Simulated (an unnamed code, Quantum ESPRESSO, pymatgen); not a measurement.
# Which functional reproduces the cell of Cu2O (Cuprite)?, part 2 of 2

The experiment: a structure determination of Cu2O (Cuprite) (doi:10.1107/S0108767389012596, 1990; from the Crystallography Open Database) gives coordinates of symmetry Pn-3m and, in the standard setting, a = 4.2685 Å; the temperature isn't stated. Of 1 other database entry left by a screen for date, conditions and known doubts (one for each paper, copies merged, outliers from papers on other subjects dropped), 1 agrees within 0.3 % on the edges; its volume differs by +0.1 %. The calculations give a static lattice, without the thermal and zero-point expansion that the measured cell holds, so a cell somewhat smaller than measured can be the better one. How near does each level of theory come, and at what cost?

Plane-wave DFT relaxations.

So far, conv a (Å): step 2 (PBE, the base run) 4.30; step 3 (PBEsol) 4.22; step 4 (RPBE) 4.36.

### 5. PBE+U (Cu 4 eV)

Level of this step: DFT, PBE+U, plane waves, PAW files of the set soft_1, scalar-relativistic, ferromagnetic start, cell and ions relaxed at zero pressure, no thermal or zero-point expansion; PAW set soft_1 (unnamed code).

A Hubbard U on the d shell shifts its levels and weakens its share in the bonds.

input.yaml reads:

```yaml
crystal:
  lattice:
    - [4.2685, 0.0, 0.0]
    - [0.0, 4.2685, 0.0]
    - [0.0, 0.0, 4.2685]
  atoms:
    - { symbol: Cu, position: [0.25, 0.25, 0.25], spin: 0.6 }
    - { symbol: Cu, position: [0.25, 0.75, 0.75], spin: 0.6 }
    - { symbol: Cu, position: [0.75, 0.75, 0.25], spin: 0.6 }
    - { symbol: Cu, position: [0.75, 0.25, 0.75], spin: 0.6 }
    - { symbol: O, position: [0.0, 0.0, 0.0] }
    - { symbol: O, position: [0.5, 0.5, 0.5] }
magnetization:
  spin_polarized: true
kpoints:
  mp_grid: { grid: [6, 6, 6] }
scf:
  occupations: { method: fermi_dirac, width: 0.05 }
hamiltonian:
  xc: pbe
  pseudopotentials: { kind: paw, paw: { folder: soft_1 } }
  hubbard:
    sites: [{ species: Cu, l: d, u_eff: 4.0 }]
    projectors: ortho-atomic
relax:
  f_tol: 0.01
  max_steps: 60
  cell: { stress_tol: 0.02 }
output:
  forces: true
  stress: true
```

Run with:

```console
dft run input.yaml --threads 4 --pin off --max-ram 10240MiB --backend cpu --events-out ev --progress --plain --runs-dir out
```

Numbers of over 12 decimals in the logs are rounded to 6 here.

The log of the run:

```text
[...]
Crystal: 6 atoms, lattice volume = 77.772 Å³
Basis set: ecut = 420 eV, 1503 PW (Γ), exchange–correlation on 60×60×60 points (8 copies of the dense FFT grid, shifted against one another)
Bands: 55, of which v1, the nominal top of the filled ones, is band 44 counted from 1 (43 counted from 0)
Symmetry: 48 space group operations
[...]
cell:  # Å, volume = 80.9138 Å³
    - [4.325213, 0, 0]
    - [0, 4.325213, 0.0]
    - [0, 0.0, 4.325213]
  atoms:
    - { symbol: Cu, position: [0.25, 0.25, 0.25] }
    - { symbol: Cu, position: [0.25, 0.750000, 0.750000] }
    - { symbol: Cu, position: [0.750000, 0.750000, 0.25] }
    - { symbol: Cu, position: [0.750000, 0.25, 0.750000] }
    - { symbol: O, position: [0, 0, 0] }
    - { symbol: O, position: [0.5, 0.5, 0.5] }
[key lines of the parts left out:]
SCF converged after 7 iterations
Magnetization: 0.0000 μB (44.0000 up, 44.0000 down)
Free energy (F): -27631.005518 eV
Fermi energy:    9.653933 eV
P = ⅓ Tr σ = 0.0035 GPa (0.035 kbar)
```

Elapsed: 28 s, on 4 threads of Arm Neoverse V1, shared host; peak memory 0.51 GiB.

Conventional cell: a = 4.3252 Å (+1.33 %); volume 13.486 Å³ an atom; the starting moments died out.

PBE+U (Cu 4 eV): volume error +4.0 %, against +2.2 % for PBE; the edges move by 0.61 % at most.

### 6. PBEsol (QE, GBRV)

Another program, Quantum ESPRESSO, with other potentials tests how much of the PBEsol result belongs to the implementation.

pw.in reads:

```
&control
  calculation = 'vc-relax'
  pseudo_dir = './'
  outdir = './tmp'
  disk_io = 'none'
  tstress = .true.
  tprnfor = .true.
  forc_conv_thr = 3.89e-04
  etot_conv_thr = 1.0e-4
  nstep = 60
/
&system
  ibrav = 0
  nat = 6
  ntyp = 2
  ecutwfc = 40
  ecutrho = 240
  occupations = 'smearing'
  smearing = 'fd'
  degauss = 0.00367
  nspin = 2
  starting_magnetization(1) = 0.40
/
&electrons
  conv_thr = 3.0e-08
  mixing_beta = 0.4
  electron_maxstep = 120
/
&ions
/
&cell
  press_conv_thr = 0.15
/
ATOMIC_SPECIES
  Cu 63.546 cu_pbesol_v1.2.uspp.F.UPF
  O 15.999 o_pbesol_v1.2.uspp.F.UPF
CELL_PARAMETERS angstrom
  4.26850000 0.00000000 0.00000000
  0.00000000 4.26850000 0.00000000
  0.00000000 0.00000000 4.26850000
ATOMIC_POSITIONS crystal
  Cu 0.25000000 0.25000000 0.25000000
  Cu 0.25000000 0.75000000 0.75000000
  Cu 0.75000000 0.75000000 0.25000000
  Cu 0.75000000 0.25000000 0.75000000
  O 0.00000000 0.00000000 0.00000000
  O 0.50000000 0.50000000 0.50000000
K_POINTS automatic
  6 6 6 0 0 0
```

Run with:

```console
OMP_NUM_THREADS=1 mpirun -n 4 pw.x -nk 4 -in pw.in > pw.x.log
```

The log of the run:

```text
Program PWSCF v.7.5 starts

     This program is part of the open-source Quantum ESPRESSO suite
     for quantum simulation of materials; please cite
         "P. Giannozzi et al., J. Phys.:Condens. Matter 21 395502 (2009);
         "P. Giannozzi et al., J. Phys.:Condens. Matter 29 465901 (2017);
         "P. Giannozzi et al., J. Chem. Phys. 152 154105 (2020);
          URL
[...]
0.00000000  -0.00000294   0.00000000            0.00       -0.43        0.00
   0.00000000   0.00000000  -0.00000294            0.00        0.00       -0.43

     Message from routine punch:
     Nothing written, as per user request (disk_io='none')

     [... timings left out ...]
=------------------------------------------------------------------------------=
   JOB DONE.
=------------------------------------------------------------------------------=
[key lines of the parts left out:]
!    total energy              =   -1678.36825959 Ry
total magnetization       =    -0.00 Bohr mag/cell
the Fermi energy is    11.1204 ev
convergence has been achieved in  18 iterations
```

Conventional cell: a = 4.2303 Å (-0.90 %); volume 12.617 Å³ an atom; the starting moments died out.

PBEsol (QE, GBRV): volume error -2.7 %, against -3.2 % for PBEsol; the edges move by 0.19 % at most.

### 7. PBE-D3(BJ)

A dispersion term is added to PBE, to see how much it pulls the cell in.

input.yaml: that of step 5 with these lines changed.

```diff
@@ -21,5 +21,3 @@
   pseudopotentials: { kind: paw, paw: { folder: soft_1 } }
-  hubbard:
-    sites: [{ species: Cu, l: d, u_eff: 4.0 }]
-    projectors: ortho-atomic
+  dispersion: d3bj
 relax:
```

Run with:

```console
dft run input.yaml --threads 4 --pin off --max-ram 10240MiB --backend cpu --events-out ev --progress --plain --runs-dir out
```

The log of the run:

```text
[...]
Crystal: 6 atoms, lattice volume = 77.772 Å³
Basis set: ecut = 420 eV, 1503 PW (Γ), exchange–correlation on 60×60×60 points (8 copies of the dense FFT grid, shifted against one another)
Bands: 55, of which v1, the nominal top of the filled ones, is band 44 counted from 1 (43 counted from 0)
Symmetry: 48 space group operations
[...]
cell:  # Å, volume = 76.8904 Å³
    - [4.252302, 0, 0]
    - [0, 4.252302, 0.0]
    - [0, 0.0, 4.252302]
  atoms:
    - { symbol: Cu, position: [0.25, 0.25, 0.25] }
    - { symbol: Cu, position: [0.25, 0.750000, 0.750000] }
    - { symbol: Cu, position: [0.750000, 0.750000, 0.25] }
    - { symbol: Cu, position: [0.750000, 0.25, 0.750000] }
    - { symbol: O, position: [0, 0, 0] }
    - { symbol: O, position: [0.5, 0.5, 0.5] }
[key lines of the parts left out:]
SCF converged after 8 iterations
Magnetization: -0.0000 μB (44.0000 up, 44.0000 down)
Free energy (F): -27634.854373 eV
Fermi energy:    11.147319 eV
P = ⅓ Tr σ = -0.0085 GPa (-0.085 kbar)
```

Run time: 12 s. Hardware: 4 threads; peak memory 0.47 GiB; 45 s of CPU time.

Conventional cell: a = 4.2523 Å (-0.38 %); volume 12.815 Å³ an atom; the starting moments died out.

PBE-D3(BJ): volume error -1.1 %, against +2.2 % for PBE; the edges move by 1.09 % at most.

### 8. PBE-D4

Semilocal functionals miss long-range dispersion, so an attractive term is added, which should shrink the cell. D4 scales its coefficients with the atomic charges, which D3 doesn't.

input.yaml: that of step 7 with these lines changed.

```diff
@@ -21,3 +21,3 @@
   pseudopotentials: { kind: paw, paw: { folder: soft_1 } }
-  dispersion: d3bj
+  dispersion: d4
 relax:
```

The log of the run:

```text
[...]
Crystal: 6 atoms, lattice volume = 77.772 Å³
Basis set: ecut = 420 eV, 1503 PW (Γ), exchange–correlation on 60×60×60 points (8 copies of the dense FFT grid, shifted against one another)
Bands: 55, of which v1, the nominal top of the filled ones, is band 44 counted from 1 (43 counted from 0)
Symmetry: 48 space group operations
[...]
cell:  # Å, volume = 76.9706 Å³
    - [4.253779, 0, 0]
    - [0, 4.253779, 0.0]
    - [0.0, 0, 4.253779]
  atoms:
    - { symbol: Cu, position: [0.250000, 0.250000, 0.250000] }
    - { symbol: Cu, position: [0.250000, 0.75, 0.75] }
    - { symbol: Cu, position: [0.75, 0.75, 0.250000] }
    - { symbol: Cu, position: [0.75, 0.250000, 0.75] }
    - { symbol: O, position: [0, 0, 0] }
    - { symbol: O, position: [0.500000, 0.500000, 0.500000] }
[key lines of the parts left out:]
SCF converged after 8 iterations
Magnetization: 0.0000 μB (44.0000 up, 44.0000 down)
Free energy (F): -27635.006580 eV
Fermi energy:    11.128195 eV
P = ⅓ Tr σ = -0.0091 GPa (-0.091 kbar)
```

Wall time 12 s (4 threads); peak memory 0.47 GiB; 47 s of CPU time.

Conventional cell: a = 4.2538 Å (-0.34 %); volume 12.828 Å³ an atom; the starting moments died out.

PBE-D4: volume error -1.0 %, against +2.2 % for PBE; the edges move by 1.06 % at most.

### 9. All runs together

```tsv
run	Δa (%)	ΔV (%)	wall time
PBE	+0.72	+2.2	24 s
PBEsol	-1.08	-3.2	20 s
RPBE	+2.05	+6.3	20 s
PBE+U (Cu 4 eV)	+1.33	+4.0	28 s
PBEsol (QE, GBRV)	-0.90	-2.7	–
PBE-D3(BJ)	-0.38	-1.1	12 s
PBE-D4	-0.34	-1.0	12 s
```

The unnamed code times are on 4 threads of Arm Neoverse V1, shared host.

### 10. Results

```json
{
 "measured volume": "12.962 Å³ an atom",
 "range over the levels shown, base settings": "-3.2 to +6.3 %",
 "a, PBE-D4": "4.2538 Å (measured 4.2685 Å)"
}
```

What this shows: Among the levels shown here at base settings, second runs of a level in another program or with other potentials apart, nearest the measured volume is PBE-D4 (-1.0 %) and furthest RPBE (+6.3 %). Thermal and zero-point motion add to the measured volume, from a few tenths of a percent in stiff or open networks to a few percent in soft salts, soft metals and crystals of the lightest elements, and a static lattice lacks it, so the fair target lies somewhat below the measured value, by an amount that wasn't calculated. The order among levels that lie close together is therefore not settled, and convergence was looked at for the base level at most. Dispersion changes the volume by -3.3 points in PBE-D3(BJ) and -3.2 points in PBE-D4. PBEsol (QE, GBRV) lands +0.5 points from the PBEsol run in the unnamed code; its own cutoff and mesh weren't tested. The U moves the volume by +1.9 points and leaves the state without moments; what a given U does depends on the projectors. Among the unnamed-code levels shown, wall times run from 12 s (PBE-D3(BJ)) to 28 s (PBE+U (Cu 4 eV)); they depend on the number of relaxation steps and on a shared host as well as on the functional. The series held 20 more runs that this account leaves out, of which 6 used unsound settings on purpose and 1 other didn't finish. Further levels at base settings are among them, so «nearest», «furthest» and the ranges hold for the levels shown alone.

[Logs are printed without paths, hosts, clocks, repeated set-up lines and the standing remarks that a program may print on its own settings, such as how far it seeks lower states.]

[Hosts, paths, dates, database ids (printed as entryN), source tags and the programs' standing remarks are cut or masked in the printed files.]

[Quantum ESPRESSO's closing line is left out.]
